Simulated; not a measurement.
# HfO2 (P4_2/nmc): pressure against volume, fitted and tested on a withheld row

System: HfO2 (P4_2/nmc), 4 O and 2 Hf in the cell. From the study “HfO2 (P4_2/nmc): zone-centre modes under pressure”.

Method: DFT PBE, scalar-relativistic, plane waves, PAW; PAW set soft_1. Settings shared by all rows: cutoff 420 eV. Spin-orbit coupling is left out, which can matter for the heavy elements here. Only the zone centre was solved, so an instability at another wavevector cannot show here.

Each row is one cell with its response, relaxed at fixed volume as far as symmetry leaves anything free; energies are extrapolated to zero smearing, and E0 is that at rest; the axis is the Cartesian z axis of the cell; imaginary frequencies occur in the series; shape and atoms are relaxed in each cell where symmetry leaves them free.

Results; the value marked ? is withheld:

| volume (Å³/atom) | pressure (GPa) |
| --- | --- |
| 10.263 | 24.09 |
| 10.491 | 17.94 |
| 10.719 | 12.52 |
| 10.947 | 7.78 |
| 11.175 | 3.62 |
| 11.289 | 1.75 |
| 11.403 | 0.00 |
| 11.631 | ? |
| 11.859 | -5.79 |
| 12.087 | -8.05 |

Q: Choose a law, fit it, and give the withheld pressure (volume = 11.631 Å³/atom).

**Law.** The bulk modulus is B = −dP/d ln V, and it changes with volume, so the pressure is fitted as a parabola in u = ln(V/11.289). In symbols, P = c0 + c1 u + c2 u², with pressure in GPa.

**Fit.** Least squares on 9 rows gives c0 = 1.7169, c1 = -180.673 and c2 = 561.462.

| volume (Å³/atom) | u | computed | fit | computed − fit |
| --- | --- | --- | --- | --- |
| 10.263 | -0.095284 | 24.09 | 24.030 | 0.060 |
| 10.491 | -0.073311 | 17.94 | 17.980 | -0.040 |
| 10.719 | -0.051811 | 12.52 | 12.585 | -0.065 |
| 10.947 | -0.030763 | 7.78 | 7.806 | -0.026 |
| 11.175 | -0.01015 | 3.62 | 3.609 | 0.011 |
| 11.289 | 0 | 1.75 | 1.717 | 0.033 |
| 11.403 | 0.010048 | 0.00 | -0.042 | 0.042 |
| 11.859 | 0.049258 | -5.79 | -5.820 | 0.030 |
| 12.087 | 0.068302 | -8.05 | -8.004 | -0.046 |

At V = 11.289, where u = 0, the slope gives B = −dP/d ln V = 181 GPa. The fit crosses zero pressure at u = 0.0098, V = 11.4 Å³/atom.

**Prediction.** At volume = 11.631 Å³/atom, u = 0.029845, so the law predicts -3.175 GPa. The computed value is -3.12 GPa, 0.055 above the prediction. The row lies between fitted rows, so this is an interpolation. The miss is 1.3 times the rms residual of the fit, 0.042.

Measured cost of this study's runs, whether or not they are used above (PBE, HfO2, 6 atoms, cutoff 420 eV), all on 8 threads of Arm Neoverse V2, shared host:

| run | k-mesh | runs | wall time |
| --- | --- | --- | --- |
| cell relaxation | 6×6×4 | 2 | 3.5 to 3.8 s each |
| cell relaxation | 8×8×4 | 10 | 7.5 to 12 s each |
| DFPT phonons and Raman tensors | 8×8×4 | 1 | 3.2 min |
| DFPT phonons | 8×8×4 | 9 | 57 to 72 s each |

[Hosts, paths, dates, database ids (printed as entryN), source tags and the programs' standing remarks are cut or masked in the printed files.]
